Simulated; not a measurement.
# Si3N4 (P6_3/m): O_i (void), q = −1

Wanted: the geometry of O_i (void) at charge −1 in Si3N4 (P6_3/m), and the states that it brings. We take a cell of 126 host atoms with 1 O put in.

Method: plane-wave PAW DFT, PBEsol; relaxation and single points of a defect supercell at fixed charge in a uniform background.

### 1. Starting point

The cell holds 127 atoms: 54 Si, 72 N and 1 O. Its edges and angles: a = 13.206 Å, b = 13.206 Å, c = 8.731 Å, α = 90.0°, β = 90.0°, γ = 120.0°. It derives from Si3N4 (space group P6_3/m). Nearest the centre at fractional (0.000, 1.000, 0.667): O127 at 0.00 Å, N117 at 2.52 Å, N121 at 2.52 Å, N112 at 2.52 Å, N76 at 2.52 Å, N69 at 2.52 Å, N84 at 2.52 Å, Si102 at 2.79 Å. The cell carries charge −1.

Screening for the image-charge correction: ε∞ = (4.29, 4.29, 4.37), ε0 = (8.29, 8.29, 8.25), from a response run on this crystal (DFPT, PBEsol) at that run's own cell.

The cell's shortest repeat is 8.7 Å.

The run is spin-polarised, with the moment locked to 1 μB.

### 2. Relaxation, PBEsol

Each atom starts 0.05 Å or so off its site in a random direction: a symmetric start keeps its symmetry, and would miss off-centre moves and Jahn–Teller distortions. Forces are taken at one point at (¼, ¼, ¼). The cell holds 1 electron more than the neutral one, with a uniform background that keeps it neutral on the whole. The electron count is odd, so at least one spin is unpaired; this run locks the moment at 1 μB.

qm1_M1.relax/input.yaml reads:

```yaml
crystal:
  lattice:
    - [11.43668588, 6.60297367, 0.0]
    - [-11.43668588, 6.60297367, 0.0]
    - [0.0, 0.0, 8.73076733]
  atoms:
    - { symbol: Si, position: [0.01950046, 0.80655545, 0.25] }
    - { symbol: Si, position: [0.3528338, 0.47322211, 0.25] }
    - { symbol: Si, position: [0.68616713, 0.13988878, 0.25] }
    - { symbol: Si, position: [0.21294502, 0.01950046, 0.08333333] }
    - { symbol: Si, position: [0.54627835, 0.68616713, 0.08333333] }
    - { symbol: Si, position: [0.87961168, 0.3528338, 0.08333333] }
    - { symbol: Si, position: [0.13988878, 0.45372165, 0.08333333] }
    - { symbol: Si, position: [0.47322211, 0.12038832, 0.08333333] }
    - { symbol: Si, position: [0.80655545, 0.78705498, 0.08333333] }
    - { symbol: Si, position: [0.19344455, 0.21294502, 0.25] }
    - { symbol: Si, position: [0.52677789, 0.87961168, 0.25] }
    - { symbol: Si, position: [0.86011122, 0.54627835, 0.25] }
    - { symbol: Si, position: [0.12038832, 0.6471662, 0.25] }
    - { symbol: Si, position: [0.45372165, 0.31383287, 0.25] }
    - { symbol: Si, position: [0.78705498, 0.98049954, 0.25] }
    - { symbol: Si, position: [0.31383287, 0.86011122, 0.08333333] }
    - { symbol: Si, position: [0.6471662, 0.52677789, 0.08333333] }
    - { symbol: Si, position: [0.98049954, 0.19344455, 0.08333333] }
    - { symbol: "N", position: [0.0, 0.66666667, 0.25] }
    - { symbol: "N", position: [0.33333333, 0.33333333, 0.25] }
    - { symbol: "N", position: [0.66666667, 0.0, 0.25] }
    - { symbol: "N", position: [0.0, 0.33333333, 0.08333333] }
    - { symbol: "N", position: [0.33333333, 0.0, 0.08333333] }
    - { symbol: "N", position: [0.66666667, 0.66666667, 0.08333333] }
    - { symbol: "N", position: [0.21345843, 0.45653274, 0.25] }
    - { symbol: "N", position: [0.54679176, 0.12319941, 0.25] }
    - { symbol: "N", position: [0.8801251, 0.78986608, 0.25] }
    - { symbol: "N", position: [0.09025902, 0.8801251, 0.08333333] }
    - { symbol: "N", position: [0.42359235, 0.54679176, 0.08333333] }
    - { symbol: "N", position: [0.75692569, 0.21345843, 0.08333333] }
    - { symbol: "N", position: [0.12319941, 0.57640765, 0.08333333] }
    - { symbol: "N", position: [0.45653274, 0.24307431, 0.08333333] }
    - { symbol: "N", position: [0.78986608, 0.90974098, 0.08333333] }
    - { symbol: "N", position: [0.21013392, 0.09025902, 0.25] }
    - { symbol: "N", position: [0.54346726, 0.75692569, 0.25] }
    - { symbol: "N", position: [0.87680059, 0.42359235, 0.25] }
    - { symbol: "N", position: [0.1198749, 0.21013392, 0.08333333] }
    - { symbol: "N", position: [0.45320824, 0.87680059, 0.08333333] }
    - { symbol: "N", position: [0.78654157, 0.54346726, 0.08333333] }
    - { symbol: "N", position: [0.24307431, 0.78654157, 0.25] }
    - { symbol: "N", position: [0.57640765, 0.45320824, 0.25] }
    - { symbol: "N", position: [0.90974098, 0.1198749, 0.25] }
    - { symbol: Si, position: [0.01950046, 0.80655545, 0.58333333] }
    - { symbol: Si, position: [0.3528338, 0.47322211, 0.58333333] }
    - { symbol: Si, position: [0.68616713, 0.13988878, 0.58333333] }
    - { symbol: Si, position: [0.21294502, 0.01950046, 0.41666667] }
    - { symbol: Si, position: [0.54627835, 0.68616713, 0.41666667] }
    - { symbol: Si, position: [0.87961168, 0.3528338, 0.41666667] }
    - { symbol: Si, position: [0.13988878, 0.45372165, 0.41666667] }
    - { symbol: Si, position: [0.47322211, 0.12038832, 0.41666667] }
    - { symbol: Si, position: [0.80655545, 0.78705498, 0.41666667] }
    - { symbol: Si, position: [0.19344455, 0.21294502, 0.58333333] }
    - { symbol: Si, position: [0.52677789, 0.87961168, 0.58333333] }
    - { symbol: Si, position: [0.86011122, 0.54627835, 0.58333333] }
    - { symbol: Si, position: [0.12038832, 0.6471662, 0.58333333] }
    - { symbol: Si, position: [0.45372165, 0.31383287, 0.58333333] }
    - { symbol: Si, position: [0.78705498, 0.98049954, 0.58333333] }
    - { symbol: Si, position: [0.31383287, 0.86011122, 0.41666667] }
    - { symbol: Si, position: [0.6471662, 0.52677789, 0.41666667] }
    - { symbol: Si, position: [0.98049954, 0.19344455, 0.41666667] }
    - { symbol: "N", position: [0.0, 0.66666667, 0.58333333] }
    - { symbol: "N", position: [0.33333333, 0.33333333, 0.58333333] }
    - { symbol: "N", position: [0.66666667, 0.0, 0.58333333] }
    - { symbol: "N", position: [0.0, 0.33333333, 0.41666667] }
    - { symbol: "N", position: [0.33333333, 0.0, 0.41666667] }
    - { symbol: "N", position: [0.66666667, 0.66666667, 0.41666667] }
    - { symbol: "N", position: [0.21345843, 0.45653274, 0.58333333] }
    - { symbol: "N", position: [0.54679176, 0.12319941, 0.58333333] }
    - { symbol: "N", position: [0.8801251, 0.78986608, 0.58333333] }
    - { symbol: "N", position: [0.09025902, 0.8801251, 0.41666667] }
    - { symbol: "N", position: [0.42359235, 0.54679176, 0.41666667] }
    - { symbol: "N", position: [0.75692569, 0.21345843, 0.41666667] }
    - { symbol: "N", position: [0.12319941, 0.57640765, 0.41666667] }
    - { symbol: "N", position: [0.45653274, 0.24307431, 0.41666667] }
    - { symbol: "N", position: [0.78986608, 0.90974098, 0.41666667] }
    - { symbol: "N", position: [0.21013392, 0.09025902, 0.58333333] }
    - { symbol: "N", position: [0.54346726, 0.75692569, 0.58333333] }
    - { symbol: "N", position: [0.87680059, 0.42359235, 0.58333333] }
    - { symbol: "N", position: [0.1198749, 0.21013392, 0.41666667] }
    - { symbol: "N", position: [0.45320824, 0.87680059, 0.41666667] }
    - { symbol: "N", position: [0.78654157, 0.54346726, 0.41666667] }
    - { symbol: "N", position: [0.24307431, 0.78654157, 0.58333333] }
    - { symbol: "N", position: [0.57640765, 0.45320824, 0.58333333] }
    - { symbol: "N", position: [0.90974098, 0.1198749, 0.58333333] }
    - { symbol: Si, position: [0.01950046, 0.80655545, 0.91666667] }
    - { symbol: Si, position: [0.3528338, 0.47322211, 0.91666667] }
    - { symbol: Si, position: [0.68616713, 0.13988878, 0.91666667] }
    - { symbol: Si, position: [0.21294502, 0.01950046, 0.75] }
    - { symbol: Si, position: [0.54627835, 0.68616713, 0.75] }
    - { symbol: Si, position: [0.87961168, 0.3528338, 0.75] }
    - { symbol: Si, position: [0.13988878, 0.45372165, 0.75] }
    - { symbol: Si, position: [0.47322211, 0.12038832, 0.75] }
    - { symbol: Si, position: [0.80655545, 0.78705498, 0.75] }
    - { symbol: Si, position: [0.19344455, 0.21294502, 0.91666667] }
    - { symbol: Si, position: [0.52677789, 0.87961168, 0.91666667] }
    - { symbol: Si, position: [0.86011122, 0.54627835, 0.91666667] }
    - { symbol: Si, position: [0.12038832, 0.6471662, 0.91666667] }
    - { symbol: Si, position: [0.45372165, 0.31383287, 0.91666667] }
    - { symbol: Si, position: [0.78705498, 0.98049954, 0.91666667] }
    - { symbol: Si, position: [0.31383287, 0.86011122, 0.75] }
    - { symbol: Si, position: [0.6471662, 0.52677789, 0.75] }
    - { symbol: Si, position: [0.98049954, 0.19344455, 0.75] }
    - { symbol: "N", position: [0.0, 0.66666667, 0.91666667] }
    - { symbol: "N", position: [0.33333333, 0.33333333, 0.91666667] }
    - { symbol: "N", position: [0.66666667, 0.0, 0.91666667] }
    - { symbol: "N", position: [0.0, 0.33333333, 0.75] }
    - { symbol: "N", position: [0.33333333, 0.0, 0.75] }
    - { symbol: "N", position: [0.66666667, 0.66666667, 0.75] }
    - { symbol: "N", position: [0.21345843, 0.45653274, 0.91666667] }
    - { symbol: "N", position: [0.54679176, 0.12319941, 0.91666667] }
    - { symbol: "N", position: [0.8801251, 0.78986608, 0.91666667] }
    - { symbol: "N", position: [0.09025902, 0.8801251, 0.75] }
    - { symbol: "N", position: [0.42359235, 0.54679176, 0.75] }
    - { symbol: "N", position: [0.75692569, 0.21345843, 0.75] }
    - { symbol: "N", position: [0.12319941, 0.57640765, 0.75] }
    - { symbol: "N", position: [0.45653274, 0.24307431, 0.75] }
    - { symbol: "N", position: [0.78986608, 0.90974098, 0.75] }
    - { symbol: "N", position: [0.21013392, 0.09025902, 0.91666667] }
    - { symbol: "N", position: [0.54346726, 0.75692569, 0.91666667] }
    - { symbol: "N", position: [0.87680059, 0.42359235, 0.91666667] }
    - { symbol: "N", position: [0.1198749, 0.21013392, 0.75] }
    - { symbol: "N", position: [0.45320824, 0.87680059, 0.75] }
    - { symbol: "N", position: [0.78654157, 0.54346726, 0.75] }
    - { symbol: "N", position: [0.24307431, 0.78654157, 0.91666667] }
    - { symbol: "N", position: [0.57640765, 0.45320824, 0.91666667] }
    - { symbol: "N", position: [0.90974098, 0.1198749, 0.91666667] }
    - { symbol: O, position: [0.0, 1.0, 0.666667] }
  host:
    repeats: [1, 1, 3]
    atoms:
      - { symbol: Si, position: [0.01950046, 0.80655545, 0.75] }
      - { symbol: Si, position: [0.3528338, 0.47322211, 0.75] }
      # ... 40 more atoms of the perfect host
total_charge: -1
basis:
  ecutwfc: 420
  xc_grid: 2
hamiltonian:
  xc: pbesol
  pseudopotentials: { kind: paw, paw: { folder: soft_1 }, xc_functional: pbe }
kpoints:
  mp_grid: { grid: [1, 1, 1], shift: [0.25, 0.25, 0.25] }
magnetization:
  spin_polarized: true
  initial_magnetization: 1
  spin_locking: { lock_magnetization: hard }
scf:
  occupations: { method: fixed }
  max_iter: 100
output:
  forces: true
  charged_corrections:
    epsilon: [4.29, 4.29, 4.37]
    static_epsilon: [8.29, 8.29, 8.25]
    defect_position: [0.0, 1.0, 0.666667]
relax:
  f_tol: 0.02
  max_steps: 80
  random_displacement: { amplitude: 0.05, seed: 2159 }
checkpoint:
  write: "../qm1_M1.relax.run"
  compress: false
  write_wavefunctions: true
  write_every: 100000
```

The run is started by

```
$ dft run input.yaml --threads 4 --pin off --max-ram 15073MiB --backend cpu --events-out ev --progress --plain --runs-dir out
```

Numbers of over 12 decimals in the logs are rounded to 6 here.

Log:

```text
[... repeated set-up lines and file paths are left out, and long positions are rounded to six places ...]
Engine: dft, aarch64-unknown-linux-gnu
Pseudopotentials: kind: paw
Pseudopotential: Si, paw, valence charge 4, recommended cutoff 420 eV (normal), soft_1/Si.paw
Pseudopotential: N, paw, valence charge 5, recommended cutoff 420 eV (normal), soft_1/N.paw
Pseudopotential: O, paw, valence charge 6, recommended cutoff 420 eV (normal), soft_1/O.paw
Functional definition: PBEsol
  exchange = pbesol_x
  correlation = pbesol_c
Crystal: 127 atoms, lattice volume = 1318.628 Å³
Basis set: ecut = 420 eV, 25805 PW (Γ), exchange–correlation on 180×180×120 points (8 copies of the dense FFT grid, shifted against one another)
Bands: 419, of which v1, the nominal top of the filled ones, is band 292 counted from 1 (291 counted from 0)
Symmetry: 1 space group operations
k-points: 1
Non-local potential: Si, projectors of the file, l = 0: 2, l = 1: 2, l = 2: 1
Non-local potential: N, projectors of the file, l = 0: 2, l = 1: 2, l = 2: 1
Non-local potential: O, projectors of the file, l = 0: 2, l = 1: 2, l = 2: 1
PAW form: soft (Blöchl's): semilocal exchange-correlation on the pseudo side does not see the compensation charge
PAW frozen core: Si, regenerated for the run's functional, and the local potential with it (the file was generated under x = pbe(κ = 0.804, μ = 0.219515), c = pbe(β = 0.066725))
PAW frozen core: N, regenerated for the run's functional, and the local potential with it (the file was generated under x = pbe(κ = 0.804, μ = 0.219515), c = pbe(β = 0.066725))
PAW frozen core: O, regenerated for the run's functional, and the local potential with it (the file was generated under x = pbe(κ = 0.804, μ = 0.219515), c = pbe(β = 0.066725))
PAW one-centre angular grid: Si, 110 points (default); XC on 64 Gauss nodes
PAW one-centre angular grid: N, 110 points (default); XC on 64 Gauss nodes
PAW one-centre angular grid: O, 110 points (default); XC on 64 Gauss nodes
Starting moments: Σ|m| = 1 μB on 127 of 127 sites
Initial wavefunctions: pseudopotential atomic-orbital guess
Functional: x = pbesol(κ = 0.804, μ = 0.123457), c = pbesol(β = 0.046)
SCF iter   1: F=—  HF=-61599.280520 eV  |F-HF|=—  |Δ(HF+E_count)|=         —  Δρ=7.52e-2 (↑7.31e-2 ↓7.52e-2)  dr2=3.01e2  dr2_m=7.77e-1  M=1.000 μB ∫|m|=1.023 μB  β_m=0.30  ethr=3.10e-3  ⟨swp⟩=7.0  Hψ=3341  notcnv=0  defer=243
preconditioner: auto → Resta (q_TF=auto, 2.381 Å⁻¹)  ε∞=3.6  [insulator: Δε(μ)=0.069 eV  Ē_g=15.289 eV  n_scr=282 (ndim 8)  ℏωp=24.7 eV  f_vac=0.009  ε∞_Penn≈3.6]
spin=Collinear: Resta preconditioning applied to the charge; magnetization (m = ρ↑ − ρ↓) channel mixes plain (no charge-response kernel on spin).
SCF iter   2: F=—  HF=-61527.104419 eV  |F-HF|=—  |Δ(HF+E_count)|=    7.22e1  Δρ=3.88e-2 (↑3.80e-2 ↓3.88e-2)  dr2=7.59e1  dr2_m=5.30e-1  M=1.000 μB ∫|m|=1.032 μB  β_m=0.44  ethr=3.10e-3  ⟨swp⟩=3.0  Hψ=1454  notcnv=0  defer=246
SCF iter   3: F=—  HF=-61506.005423 eV  |F-HF|=—  |Δ(HF+E_count)|=    2.11e1  Δρ=1.49e-2 (↑1.40e-2 ↓1.49e-2)  dr2=5.61e0  dr2_m=8.45e-2  M=1.000 μB ∫|m|=1.074 μB  β_m=0.62  ethr=3.10e-3  ⟨swp⟩=3.0  Hψ=1429  notcnv=0  defer=249
SCF iter   4: F=—  HF=-61505.539224 eV  |F-HF|=—  |Δ(HF+E_count)|=   4.66e-1  Δρ=7.60e-3 (↑7.60e-3 ↓6.50e-3)  dr2=2.28e0  dr2_m=1.23e-2  M=1.000 μB ∫|m|=1.086 μB  β_m=0.54  ethr=9.62e-4  ⟨swp⟩=4.5  Hψ=1348  notcnv=0  defer=249
SCF iter   5: F=—  HF=-61505.125916 eV  |F-HF|=—  |Δ(HF+E_count)|=   4.13e-1  Δρ=1.27e-3 (↑1.27e-3 ↓1.01e-3)  dr2=7.79e-2  dr2_m=1.53e-3  M=1.000 μB ∫|m|=1.109 μB  β_m=0.77  ethr=3.92e-4  ⟨swp⟩=4.0  Hψ=1314  notcnv=0  defer=251
SCF iter   6: F=—  HF=-61505.150474 eV  |F-HF|=—  |Δ(HF+E_count)|=   2.46e-2  Δρ=4.79e-4 (↑4.12e-4 ↓4.79e-4)  dr2=1.12e-2  dr2_m=1.34e-4  M=1.000 μB ∫|m|=1.121 μB  β_m=0.88  ethr=1.34e-5  ⟨swp⟩=3.5  Hψ=1304  notcnv=0  defer=251
[...]
Magnetization: 1.0000 μB (292.0000 up, 291.0000 down)
Absolute magnetization: 1.1084 μB (∫|ρ↑−ρ↓|, with the PAW one-centre terms)
Spin contamination: 0.0035 ħ² per cell (⟨S²⟩ above its minimum at these occupations)
Per-site moments (μB) at R_I (Å): [(-6.66765609106743e-5, 0.714606), (-4.658876166270117e-6, 0.713400), (2.233900733166553e-5, 0.715451), [... 124 left out ...]
Free energy (F): -61511.583746 eV
Harris-Foulkes:  -61511.583746 eV  (|F-HF|=1.02e-9)
Internal energy: -61511.583746 eV  (E = F + TS)
E sigma→0 (E₀):  -61511.583746 eV
Fermi energy:    8.498772 (↑ 8.444216, ↓ 8.498772) eV
--- Per-component energies (eV) ---
  E_band       = 530.904753
  E_kinetic    = 12133.572376
  E_local      = -18329.120534  (includes V_loc(G=0)·N_el)
  E_nonlocal   = 3726.754343
  E_hartree    = 6437.985985
  E_xc         = -7454.455631
  E_vxc        = -8235.184867  (∫ρ·V_xc dr)
  E_paw        = -35951.923360  (= ΣΔE_a)
  E_vpaw       = -1641.153931  (= ΣTr[D̂ρ^β])
  E_aug_tail   = 0.065282  (compensation charges beyond the density's cutoff)
  E_ewald      = -22078.224888
  E_core_change = 3.762680  (= ΣΔE_core)
  E_smearing   = -0.000000  (= −TS)
  E_closure    = -0.000000  (closes the sum)
  E_deformation_potential = -16.352896  (in the stress; not in F)
  Σ components = -61511.583746   (vs F -61511.583746, Δ=0.00e0)
--- Forces (eV/Å), atoms counted from 1 ---
  atom   1  Si     0.00084131    -0.00040913    -0.00109838
  atom   2  Si     0.00030573    -0.00046431     0.00025322
  [... 66 atoms left out ...]
  atom  69  N     -0.00157998     0.00173865     0.00022129
  [... 6 atoms left out ...]
  atom  76  N     -0.00363238    -0.00209250     0.00021632
  [... 7 atoms left out ...]
  atom  84  N     -0.00066490    -0.00140756     0.00045222
  [... 3 atoms left out ...]
  atom  88  Si    -0.00254471     0.00116932    -0.00315381
  [... 4 atoms left out ...]
  atom  93  Si     0.00090537    -0.00090620     0.00006509
  [... 8 atoms left out ...]
  atom 102  Si    -0.00006172    -0.00262307    -0.00176648
  [... 9 atoms left out ...]
  atom 112  N     -0.00066287    -0.00003636    -0.00063093
  [... 4 atoms left out ...]
  atom 117  N      0.00106520     0.00191862    -0.00012492
  [... 3 atoms left out ...]
  atom 121  N      0.00413561    -0.00217865    -0.00195891
  [... 5 atoms left out ...]
  atom 127  O      0.00299189     0.00263523    -0.00034097
  max |Σ_I F_I| component: 2.97e-5 eV/Å
--- Charged-cell corrections in eV (Makov–Payne, q = -1.000 e, ε = [8.290, 8.290, 8.250]) ---
  F (periodic)     = -61511.583746  (uncorrected; the corrections below are reported, never added to it)
  E_corr1          = +0.218289  (monopole, q²α_M/2ε̄L, of the cell on which ε is isotropic)
  F Makov-Payne    = -61511.365456  (F + E_corr1; no measured alignment; for a localised charge, not one spread in a band: unchecked)
  no potential alignment in this run, which stands beside a crystal: run the host's input off dft write-host-input, and read the two finished runs by dft place-levels (neither reads a slab, a wire or a sheet, whose cell leaves a vacuum)
--- Band table (eV) ---
  k-point 0 ↑: bands = ["-9.9283", "-9.7209", "-9.6541", "-9.4131", [... 411 left out ...] "17.2245", "17.2390", "17.2615", "17.2855"]
  k-point 0 ↓: bands = ["-9.8253", "-9.6574", "-9.6290", "-9.2291", [... 411 left out ...] "17.2291", "17.2414", "17.2658", "17.2893"]
--- Relaxed structure (13 steps of the walk, 13 accepted, 0 SCFs on fresh bases) ---
  F+E_penalty+E_count = -61511.58374593 eV   max|allowed force component| = 5.580e-3 eV/Å
  atoms:
    - { symbol: Si, position: [0.019784, 0.806691, 0.250730] }
    - { symbol: Si, position: [0.352790, 0.472798, 0.250576] }
    [... 66 atoms left out ...]
    - { symbol: N, position: [0.878260, 0.786203, 0.583744] }
    [... 6 atoms left out ...]
    - { symbol: N, position: [0.234513, 0.096325, 0.583749] }
    [... 7 atoms left out ...]
    - { symbol: N, position: [0.909290, 0.124101, 0.583741] }
    [... 3 atoms left out ...]
    - { symbol: Si, position: [0.215019, 0.018429, 0.751548] }
    [... 4 atoms left out ...]
    - { symbol: Si, position: [0.806139, 0.786470, 0.749913] }
    [... 8 atoms left out ...]
    - { symbol: Si, position: [0.981357, 0.195850, 0.752365] }
    [... 9 atoms left out ...]
    - { symbol: N, position: [0.092775, 0.878682, 0.751078] }
    [... 4 atoms left out ...]
    - { symbol: N, position: [0.789953, 0.909577, 0.750314] }
    [... 3 atoms left out ...]
    - { symbol: N, position: [0.123908, 0.224329, 0.756961] }
    [... 5 atoms left out ...]
    - { symbol: O, position: [0.051961, 1.046848, 0.583710] }
[key lines of the parts left out:]
SCF converged after 6 iterations
```

It took 15 min on 4 threads of Arm Neoverse V1, shared host; peak memory 5.6 GiB.

The steps of the relaxation:

```tsv
step	energy less that of the first step (eV)	largest force component (eV/Å)
1	0.0000	4.0868
2	-3.5742	2.4103
3	-5.3564	0.5211
4	-5.5149	0.8933
5	-5.7527	1.4681
6	-6.0593	1.7285
7	-6.2990	1.6799
8	-6.3774	0.5862
9	-6.4071	0.2934
10	-6.4113	0.2373
11	-6.4242	0.0496
12	-6.4248	0.0213
13	-6.4248	0.0056
```

The atoms that moved most (Å, from the sites as typed, ahead of the random displacement, the mean shift of all atoms taken out):

```tsv
atom	dx	dy	dz	length
O127	0.057	0.650	-0.722	0.974
Si52	0.005	-0.317	0.006	0.317
N76	0.207	0.199	0.006	0.288
N121	-0.118	0.118	0.063	0.179
N79	-0.118	0.119	-0.051	0.175
N62	-0.011	-0.130	0.006	0.131
Si56	-0.046	-0.086	0.006	0.098
Si44	0.041	-0.084	0.006	0.094
```

The largest force component ends at 0.0056 eV/Å, within the tolerance of 0.02 eV/Å. The energy fell by 6.42 eV, counted from the randomly displaced start.

Neighbours of O127 at the end:

```tsv
atom	distance (Å)
Si52	1.738
N76	2.160
N79	2.541
N121	2.541
N84	2.552
Si46	2.780
Si88	2.781
N70	2.924
N112	2.925
Si43	2.956
Si60	2.957
Si102	2.957
```

Among the atoms that came to bonding distance: Si52–O127 1.74 Å (from 2.79).

(Part 1 of 2 ends here.)

[Logs are printed without paths, hosts, clocks, repeated set-up lines and the standing remarks that a program may print on its own settings, such as how far it seeks lower states.]

[Hosts, paths, dates, database ids (printed as entryN), source tags and the programs' standing remarks are cut or masked in the printed files.]

[A defect's name tells the site on which it was built; relaxed atoms can leave that site.]

[For some hosts the program warned that the k-mesh of the response run may be too coarse for force constants and the static dielectric constant; such warnings are not shown here.]
